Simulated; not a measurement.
# The hydrogen interstitial H_i (bond centre, by F) in BaLiF3 (Pm-3m) at charge −1, part 2 of 2

How does the lattice of BaLiF3 (Pm-3m) respond to H_i (bond centre, by F) at charge −1, and which states lie at the filling edge? The model is a cell of 80 host atoms with 1 H put in.

Plane-wave PAW DFT, PBEsol and r2SCAN; relaxation and single points of a defect supercell at fixed charge in a uniform background.

So far: The starting structure; Geometry, PBEsol.

## (3) Single point

Level of this step: plane-wave PAW DFT, PBEsol; single point of a charged defect supercell on the structure relaxed with PBEsol.

The relaxed structure is kept and the sampling changed to a 2×2×2 shifted mesh. This run also reports how far each state near the gap is spread.

The sampling is now a 2×2×2 shifted mesh.

Input file qm1.point/input.yaml:

```yaml
crystal:
  checkpoint: "../qm1.relax.run"
  host: checkpoint
total_charge: -1
basis:
  ecutwfc: 420
  xc_grid: 2
hamiltonian:
  xc: pbesol
kpoints:
  mp_grid: { grid: [2, 2, 2], shift: [0.5, 0.5, 0.5] }
scf:
  occupations: { method: fermi_dirac, width: 0.01 }
  max_iter: 80
output:
  forces: true
  eigenvalues: true
  charged_corrections:
    epsilon: 2.69
    static_epsilon: 15.66
    defect_position: [0.4375, 0.3125, 0.8125]
  eigenstates: { localisation: true }
  populations: true
  band_densities: [{ bands: [v1, v1] }, { bands: [c1, c1] }]
  write_density: true
  write_potential: true
  volumetric_format: npy
checkpoint:
  read: "../qm1.relax.run"
  write: "../qm1.point.run"
  compress: false
  write_wavefunctions: false
  write_every: 100000
```

Run with:

```bash
$ dft run input.yaml --threads 4 --pin off --max-ram 7536MiB --backend cpu --events-out ev --progress --plain --runs-dir out
```

Numbers of over 12 decimals in the logs are rounded to 6 here.

Output:

```text
[...]
crystal.checkpoint: the structure is that of <dir>, a `relax` run, at its step 13: its result, under pbesol at a charge of -1 e; 81 atoms read, 0 with a starting moment; crystal.structure_sha256 for this input is
[...]
Crystal: 81 atoms, lattice volume = 992.541 Å³
Basis set: ecut = 420 eV, 19579 PW (Γ), exchange–correlation on 150×150×150 points (8 copies of the dense FFT grid, shifted against one another)
Bands: 354, of which v1, the nominal top of the filled ones, is band 273 counted from 1 (272 counted from 0)
Symmetry: 1 space group operations
[...]
k-points: 4 of 8 (time reversal used)
[...]
SCF iter   6: F=-135621.894430 eV  HF=-135621.894430 eV  |F-HF|=5.79e-9  |Δ(HF+E_count)|=   1.67e-7  Δρ=2.86e-6  dr2=5.70e-8  ethr=1.83e-11  ⟨swp⟩=11.2  Hψ=11042  notcnv=0
SCF 1 converged in 6 iterations: F = -135621.894430 eV  dr2 = 5.70e-8
[...]
SCF converged after 6 iterations
Free energy (F): -135621.894430 eV
[...]
Internal energy: -135621.894430 eV  (E = F + TS)
E sigma→0 (E₀):  -135621.894430 eV
Fermi energy:    10.457910 eV
[...]
--- Forces (eV/Å), atoms counted from 1 ---
  atom   1  Ba     0.00433146    -0.00066796     0.01227224
  atom   2  Ba     0.00376729     0.00783278    -0.00938118
  [... 5 atoms left out ...]
  atom   8  F      0.00042394     0.00383867     0.00052276
  [... 5 atoms left out ...]
  atom  14  Li    -0.02796181    -0.02009487     0.00068839
  [... 25 atoms left out ...]
  atom  40  F      0.01756356     0.00514042     0.00273061
  atom  41  Ba     0.00240437    -0.01420592     0.00399887
  [... 7 atoms left out ...]
  atom  49  F     -0.00692276     0.00543466    -0.00099853
  [... 2 atoms left out ...]
  atom  52  Ba     0.00639630    -0.00951310    -0.01567151
  atom  53  Li     0.02197959    -0.00370653    -0.00039260
  [... 1 atom left out ...]
  atom  55  F      0.00527712     0.01007695     0.00422210
  [... 21 atoms left out ...]
  atom  77  F      0.00402630     0.00424714     0.00548911
  [... 3 atoms left out ...]
  atom  81  H      0.00090738     0.00152120    -0.00082825
  max |Σ_I F_I| component: 4.98e-5 eV/Å
--- Charged-cell corrections in eV (Makov–Payne, q = -1.000 e, ε = 2.690 of the electrons, 15.660 with the ions) ---
[...]
E_corr1          = +0.774985  (monopole, q²α_M/2εL)
  F Makov-Payne    = n/a  (the rows are of the electrons' constant alone; dft place-levels tells what screens the charge)
[...]
--- Band table (eV) ---
[...]
[... further k-points left out ...]
--- Löwdin populations: 81 sites ---
  site symbol       q [e]
     0     Ba      8.1602
     1     Ba      8.1588
  [... 5 atoms left out ...]
     7      F      7.7464
  [... 5 atoms left out ...]
    13     Li      2.3040
  [... 25 atoms left out ...]
    39      F      7.7461
    40     Ba      8.1529
  [... 7 atoms left out ...]
    48      F      7.7465
  [... 2 atoms left out ...]
    51     Ba      8.1530
    52     Li      2.3012
  [... 1 atom left out ...]
    54      F      7.7459
  [... 21 atoms left out ...]
    76      F      7.7464
  [... 3 atoms left out ...]
    80      H      1.6759
  spilling = 0.009203 (of n_electrons = 546.000000)
--- Band densities, each state counted as filled ---
  window                                       electrons  max residual (eV)  cut levels
  bands: [v1, v1]                               2.000000             2.1e-9           0
  bands: [c1, c1]                               2.000000             6.5e-5           0
```

Wall time 1.9 min (4 threads of Arm Neoverse V2, shared host); peak memory 5.7 GiB; 7 min of CPU time.

Under PBEsol at a 2×2×2 shifted mesh the largest force component on this structure is 0.03 eV/Å.

From eigenstates.tsv, first k-point; energies on the run's zero. The participation number counts the atoms that a state is spread over, of 81; bands count from 0.

```tsv
spin	band	energy (eV)	occupation	participation	largest share on	share
both	267	5.005	2.00	26.0	F55	0.10
both	268	5.028	2.00	15.0	F49	0.16
both	269	5.076	2.00	8.9	F26	0.23
both	270	5.118	2.00	9.1	F49	0.24
both	271	5.388	2.00	4.9	F60	0.29
both	272	9.032	2.00	2.5	H81	0.62
both	273	11.842	0.00	44.2	Ba1	0.04
both	274	12.073	0.00	42.4	Ba1	0.05
both	275	13.048	0.00	41.9	Ba11	0.05
both	276	13.102	0.00	33.8	Ba62	0.09
both	277	13.139	0.00	45.0	Ba41	0.04
```

Under PBEsol at the first k-point of a 2×2×2 shifted mesh, the highest filled state is spread over 2 of 81 atoms, and the lowest empty one, 2.81 eV above it, is spread over 44 of 81 atoms.

Valence electrons by atom (Löwdin), nearest atoms first, with the excess over far atoms of the same element, which can also hold differences between inequivalent host sites (the log counts sites from 0):

```tsv
atom	distance from the centre (Å)	electrons	excess
Li14	0.83	2.304	-0.003
F55	1.22	7.746	-0.002
H81	1.61	1.676	-
F77	2.20	7.746	-0.002
F8	2.20	7.746	-0.002
F49	2.34	7.747	-0.001
F40	2.54	7.746	-0.002
Li53	2.91	2.301	-0.006
```

Smooth density of the highest filled band in the ab plane at fractional z = 0.813, through the centre, with atoms of Li and F within 0.45 Å of it.

Ten steps, logarithmic in the rise over the least value, from '0' (0.00 Å⁻³) to '9' (0.12 Å⁻³), each cell a mean:
```
0000000100000000000000000000000
0000000000000000000000000000000
0000000000000000000000000000000
0000000000000000000000000000000
0000000000000000000000000000000
0000000000000000000000000000000
0000000000000000000000000000000
0012221000000000000000000000000
0023443100000000000000000000000
0024676300000000000000000000000
0002599400000000000000000000000
0000147740000000000000000000000
0000015751000000000000000000000
0000000122321000000000000000000
0001101356653100000000000000000
0001342257776310000000000000000
0011256436776301000000000000000
0024445753565236400000000000001
2025776576233148775310000000001
0014688646410015698531000000000
0002467643420000167642100000000
0000134431110000023432100000000
0000001110000000001110000000000
0000001100000000000000000000000
```
Columns run along a (11.2 Å), rows up along b (11.2 Å). Atoms in or near the plane, at fractional coordinates: Li at (0.38, 0.37), F at (0.21, 0.54), F at (0.54, 0.21).

Smooth density of the lowest empty band in the ab plane at fractional z = 0.813, through the centre, with atoms of Li and F within 0.45 Å of it.

Values in units of 1e-2 Å⁻³, 13 rows by 16 columns, each cell a mean:
```
0.1 0.3 0.4 0.1 0.0 0.0 0.0 0.0 0.1 0.3 0.4 0.1 0.0 0.0 0.0 0.0
0.0 0.3 0.9 0.6 0.1 0.0 0.0 0.0 0.0 0.3 0.9 0.7 0.1 0.0 0.0 0.0
0.0 0.0 0.6 1.0 0.1 0.0 0.0 0.0 0.0 0.0 0.7 1.1 0.2 0.0 0.0 0.0
0.0 0.0 0.1 0.2 0.5 0.9 0.3 0.1 0.0 0.1 0.2 0.2 0.6 1.0 0.3 0.1
0.1 0.0 0.0 0.1 0.3 0.9 0.7 0.3 0.1 0.0 0.1 0.2 0.4 1.0 0.8 0.3
0.1 0.0 0.1 0.1 0.0 0.1 0.2 0.2 0.1 0.0 0.0 0.0 0.0 0.1 0.2 0.2
0.1 0.1 0.1 0.1 0.0 0.0 0.0 0.0 0.1 0.2 0.1 0.1 0.0 0.0 0.0 0.0
0.1 0.3 0.4 0.2 0.0 0.0 0.0 0.0 0.1 0.3 0.6 0.3 0.0 0.0 0.0 0.0
0.0 0.1 0.7 0.7 0.1 0.0 0.0 0.0 0.0 0.1 0.8 1.0 0.2 0.0 0.0 0.0
0.0 0.0 0.2 0.4 0.2 0.2 0.1 0.0 0.1 0.0 0.2 0.5 0.2 0.3 0.1 0.0
0.0 0.0 0.1 0.1 0.5 0.9 0.4 0.1 0.2 0.1 0.1 0.2 0.5 1.2 0.7 0.2
0.1 0.0 0.0 0.0 0.1 0.3 0.4 0.3 0.1 0.0 0.0 0.1 0.1 0.3 0.5 0.4
0.0 0.1 0.0 0.0 0.0 0.0 0.1 0.1 0.0 0.1 0.0 0.0 0.0 0.0 0.1 0.1
```
Columns run along a (11.2 Å), rows up along b (11.2 Å). Atoms in or near the plane, at fractional coordinates: Li at (0.38, 0.37), F at (0.21, 0.54), F at (0.54, 0.21).

Valence density in the ab plane at fractional z = 0.813, through the centre, with atoms of Li and F within 0.45 Å of it. It is the smooth field of the valence electrons, not physical close to the nuclei.

Ten steps, logarithmic in the rise over the least value, from '0' (0.0 e/Å³) to '9' (6.8 e/Å³), each cell a mean:
```
7520136764102467631014665211357
5421013554222245531002455323235
2211011222123212221001233224411
0011333210001210001233221111221
1002455542012343101355543112343
4212466664213566411356665312466
5311356665312467631246666521356
4310135665421245531024566531134
2111223444310012321001344421001
0013565322111110000011112211110
2113689741012332100134321002343
5211489963013565310136663102466
7420146753102467531025775311367
5420002332244245531002455322235
2211000001167512221001122213312
0011232100024410001233321001211
2013455431001122211345543101343
5213566653100246642356665312466
6422466665300258985346666531357
5421246665410036997424566531135
2210024555310013576421344431001
0000011222211111123210112211111
2100233310012332100112210001343
5311246642013566410124542101467
```
Columns run along a (11.2 Å), rows up along b (11.2 Å). Atoms in or near the plane, at fractional coordinates: Li at (0.38, 0.37), F at (0.21, 0.54), F at (0.54, 0.21).

## (4) Single point on the relaxed structure, r2SCAN

r2SCAN on the same structure is run to see how far the result rests on the functional, though not on the errors that semilocal functionals share; the sampling changes too, to one point at (¼, ¼, ¼), so differences hold both changes.

The sampling is now one point at (¼, ¼, ¼).

Input file qm1.r2scan/input.yaml:

```yaml
crystal:
  checkpoint: "../qm1.relax.run"
  host: checkpoint
total_charge: -1
basis:
  ecutwfc: 500
  xc_grid: 2
hamiltonian:
  xc: r2scan
kpoints:
  mp_grid: { grid: [1, 1, 1], shift: [0.25, 0.25, 0.25] }
scf:
  occupations: { method: fermi_dirac, width: 0.01 }
  max_iter: 80
output:
  forces: true
  eigenvalues: true
  charged_corrections:
    epsilon: 2.69
    static_epsilon: 15.66
    defect_position: [0.4375, 0.3125, 0.8125]
checkpoint:
  write: "../qm1.r2scan.run"
  compress: false
  write_wavefunctions: false
  write_every: 100000
```

Output:

```text
[...]
Crystal: 81 atoms, lattice volume = 992.541 Å³
Basis set: ecut = 500 eV, 25125 PW (Γ), exchange–correlation on 180×180×180 points (8 copies of the dense FFT grid, shifted against one another)
Bands: 354, of which v1, the nominal top of the filled ones, is band 273 counted from 1 (272 counted from 0)
Symmetry: 1 space group operations
[...]
k-points: 1
[...]
SCF iter   1: F=—  HF=-137747.075544 eV  |F-HF|=—  |Δ(HF+E_count)|=         —  Δρ=7.21e-3  dr2=7.34e-1  dr2_τ=1.54e0  ethr=1.77e-3  ⟨swp⟩=6.0  Hψ=1531  notcnv=0  defer=62
[...]
SCF iter   3: F=—  HF=-137748.965070 eV  |F-HF|=—  |Δ(HF+E_count)|=   6.96e-2  Δρ=8.70e-4  dr2=1.01e-2  dr2_τ=1.21e-3  ethr=3.32e-5  ⟨swp⟩=4.0  Hψ=556  notcnv=0  defer=36
[...]
--- Forces (eV/Å), atoms counted from 1 ---
  atom   1  Ba     0.00068322    -0.00607719     0.01639021
  atom   2  Ba     0.01760781     0.02023196    -0.05163818
  [... 5 atoms left out ...]
  atom   8  F      0.00202693     0.00684362    -0.00056440
  [... 5 atoms left out ...]
  atom  14  Li    -0.04306994    -0.03216352     0.00041928
  [... 25 atoms left out ...]
  atom  40  F     -0.09690931    -0.02097833    -0.00260644
  atom  41  Ba     0.00339464    -0.00388726    -0.02553100
  [... 7 atoms left out ...]
  atom  49  F     -0.07275919     0.02883532     0.00065013
  [... 2 atoms left out ...]
  atom  52  Ba     0.00318123     0.00113924     0.00977415
  atom  53  Li     0.02671345     0.00618161    -0.00024670
  [... 1 atom left out ...]
  atom  55  F     -0.01835059    -0.10401199    -0.00166923
  [... 21 atoms left out ...]
  atom  77  F      0.00509783     0.00755107     0.00416042
  [... 3 atoms left out ...]
  atom  81  H     -0.00119709    -0.00420704     0.01508896
  max |Σ_I F_I| component: 6.85e-3 eV/Å
[...]
E_corr1          = +0.774985  (monopole, q²α_M/2εL)
[...]
--- Band table (eV) ---
[...]
[key lines of the parts left out:]
SCF converged after 8 iterations
Free energy (F): -137748.965763 eV
Fermi energy:    10.549055 eV
```

Wall time 40 s (4 threads); peak memory 2.9 GiB.

Under r2SCAN at one point at (¼, ¼, ¼) the largest force component on this structure is 0.16 eV/Å, so it isn't at rest in these settings. Filled and empty levels lie 3.37 eV apart, against 2.84 eV under PBEsol at the same k-points.

## (5) A variation

The same structure is run with another model, to see what that does to the forces and levels; the change is named below.

Input file qm1.try0/input.yaml:

```yaml
crystal:
  lattice:
    - [0.0, 7.91722089, 7.91722089]
    - [7.91722089, 0.0, 7.91722089]
    - [7.91722089, 7.91722089, 0.0]
  atoms:
    - { symbol: Ba, position: [9.345e-05, -0.00170907, 0.00238314] }
    - { symbol: Ba, position: [0.2529889, 0.25130166, 0.24685448] }
[... 5 atom lines left out ...]
    - { symbol: F, position: [0.25108145, 0.24900593, -0.00215085] }
[... 5 atom lines left out ...]
    - { symbol: Li, position: [0.37701346, 0.37280232, 0.85557925] }
[... 11 atom lines left out ...]
    - { symbol: F, position: [0.25280226, 0.49687739, 0.01116508] }
[... 13 atom lines left out ...]
    - { symbol: F, position: [0.21287064, 0.53677945, 0.78037664] }
    - { symbol: Ba, position: [0.50099612, -0.00487615, 0.00572933] }
[... 7 atom lines left out ...]
    - { symbol: F, position: [0.49723586, 0.25258287, 0.01243798] }
[... 2 atom lines left out ...]
    - { symbol: Ba, position: [0.75501393, 0.24921594, 0.75147264] }
    - { symbol: Li, position: [0.62370091, 0.12628082, 0.63113434] }
[... 1 atom line left out ...]
    - { symbol: F, position: [0.54283109, 0.20713051, 0.7845039] }
[... 15 atom lines left out ...]
    - { symbol: Ba, position: [0.50825652, 0.50686818, 0.49001373] }
[... 5 atom lines left out ...]
    - { symbol: F, position: [0.50053368, 0.49877004, 0.74801239] }
[... 3 atom lines left out ...]
    - { symbol: H, position: [0.38050878, 0.36894187, 0.68023832] }
  host:
    repeats: [2, 2, 2]
    atoms:
      - { symbol: Ba, position: [0.0, 0.0, 0.0] }
      - { symbol: Ba, position: [0.5, 0.5, 0.5] }
      # ... 8 more atoms of the perfect host
total_charge: -1
basis:
  ecutwfc: 420
  xc_grid: 2
hamiltonian:
  xc: pbesol
  pseudopotentials: { kind: nc }
kpoints:
  mp_grid: { grid: [1, 1, 1], shift: [0.25, 0.25, 0.25] }
scf:
  occupations: { method: fixed }
  n_extra_bands: 32
  max_iter: 80
output:
  forces: true
  eigenvalues: true
  charged_corrections:
    epsilon: 2.69
    static_epsilon: 15.66
    defect_position: [0.4375, 0.3125, 0.8125]
accuracy: high
```

Output:

```text
[...]
Warning: basis.ecutwfc = 420 eV is below the records' recommended 1142.878222 eV, and the density's cutoff is lower with it unless basis.ecutrho_ratio is high enough to keep the records' density cutoff: compare with a run at a higher cutoff
[...]
Crystal: 81 atoms, lattice volume = 992.541 Å³
Basis set: ecut = 420 eV, 19579 PW (Γ), exchange–correlation on 180×180×180 points (8 copies of the dense FFT grid, shifted against one another)
Bands: 305, of which v1, the nominal top of the filled ones, is band 273 counted from 1 (272 counted from 0)
Symmetry: 1 space group operations
[...]
k-points: 1
[...]
SCF iter   1: F=—  HF=-47055.586217 eV  |F-HF|=—  |Δ(HF+E_count)|=         —  Δρ=3.44e-1  dr2=7.01e2  ethr=3.10e-3  ⟨swp⟩=7.0  Hψ=1308  notcnv=0  defer=30
[...]
SCF iter  11: F=-46859.500033 eV  HF=-46859.500033 eV  |F-HF|=8.22e-9  |Δ(HF+E_count)|=   4.54e-8  Δρ=1.64e-6  dr2=1.55e-8  ethr=1.83e-11  ⟨swp⟩=15.0  Hψ=1848  notcnv=0
SCF 1 converged in 11 iterations: F = -46859.500033 eV  dr2 = 1.55e-8
SCF converged after 11 iterations
Free energy (F): -46859.500033 eV
[...]
Internal energy: -46859.500033 eV  (E = F + TS)
E sigma→0 (E₀):  -46859.500033 eV
Fermi energy:    9.272556 eV
[...]
--- Forces (eV/Å), atoms counted from 1 ---
  atom   1  Ba     0.02072898     0.01944775    -0.02405613
  atom   2  Ba     0.01941270     0.01143403    -0.05402599
  [... 5 atoms left out ...]
  atom   8  F      0.03881738     0.02229221    -0.07553469
  [... 5 atoms left out ...]
  atom  14  Li    -0.06673314    -0.05394513    -0.01637160
  [... 25 atoms left out ...]
  atom  40  F     -0.39734692     0.22141451     0.00280575
  atom  41  Ba     0.01561391     0.11371301    -0.19091658
  [... 7 atoms left out ...]
  atom  49  F      0.10571822     0.02242974     0.01321895
  [... 2 atoms left out ...]
  atom  52  Ba     0.03160248     0.11089072     0.19025884
  atom  53  Li    -0.13045212    -0.02177866    -0.00658109
  [... 1 atom left out ...]
  atom  55  F      0.12187011    -0.45884534    -0.00779660
  [... 21 atoms left out ...]
  atom  77  F      0.04489892     0.02120503     0.06962689
  [... 3 atoms left out ...]
  atom  81  H      0.03547531     0.04269460     0.02323505
  max |Σ_I F_I| component: 2.32e-4 eV/Å
[...]
E_corr1          = +0.774985  (monopole, q²α_M/2εL)
[...]
--- Band table (eV) ---
[...]
```

Elapsed: 22 s, on 4 threads; peak memory 1.9 GiB.

The change under test: accuracy = "high", scf.n_extra_bands = 32 and hamiltonian.pseudopotentials = {"kind": "nc"}. Keys that steer the run, such as step limits, occupations and the start, can differ too, as the input shows.

With another functional, other potentials or another cell content the total energies don't compare. The largest force component is 0.459 eV/Å, against 0.018 at the end of the first run.

From the caveats of place-levels on the PBEsol run of this state at a 2×2×2 shifted mesh, each cut to its opening words:

- charge −1: the far atoms show a dipole or second moment of the defect's charge, for which the correction takes or leaves out 0.118 eV: further moments aren't read, and [...]
- charge −1: its displacements don't fall off away from the defect: farther atoms stand 0.02 Å off the host's places

## (6) Outcome

```json
{
 "charge": "−1",
 "total moment": "none, the run has no spin polarisation",
 "energy gained in the first finished relaxation of this state as set up": "8.66 eV, from the start as set up",
 "largest displacement from the places given at the start (PBEsol)": "1.62 Å",
 "neighbours of H81 (PBEsol)": "Li 1.97, F 2.16, F 2.19, Ba 2.20, Ba 2.20, F 2.54, F 2.58 Å",
 "correction by place-levels, image charge and alignment (PBEsol)": "0.18 eV",
 "highest filled state at the first k-point": "spread over 2 of 81 atoms",
 "lowest empty state at the first k-point": "2.81 eV above it, spread over 44 of 81 atoms"
}
```

At charge −1 the cell relaxes by 8.66 eV from its start (a figure that depends in part on that start) in its first finished relaxation; after the last one (PBEsol) atoms stand up to 1.62 Å from the places given at the start; at the first k-point the highest filled state is spread over 2 of 81 atoms and the lowest empty one lies 2.81 eV above it. place-levels (PBEsol) holds charge −1 at 0 μB, and puts (0/−1) at 4.29 eV (no change of the lowest state) above the valence top, with a gap of 6.62 eV. The energy fell by 8.658 eV from the randomly displaced start; against the sites as typed, H81 ends farthest off, by 1.62 Å, once the mean shift is taken out. H81 ends 1.61 Å from where it was put, so the defect's name tells the start alone. Against a neutral run at the same places, place-levels reads the difference in charge as narrow (0.92 Å where it is widest against the cell, wide from 1.58 Å); the carrier so read can be that of either run. Limits: PBEsol makes the gap too small and tends to spread out bound carriers; spin–orbit coupling, which can matter with heavy atoms, is left out.

[Logs are printed without paths, hosts, clocks, repeated set-up lines and the standing remarks that a program may print on its own settings, such as how far it seeks lower states.]

[Hosts, paths, dates, database ids (printed as entryN), source tags and the programs' standing remarks are cut or masked in the printed files.]

[A defect's name tells the site on which it was built; relaxed atoms can leave that site.]

[For some hosts the program warned that the k-mesh of the response run may be too coarse for force constants and the static dielectric constant; such warnings are not shown here.]
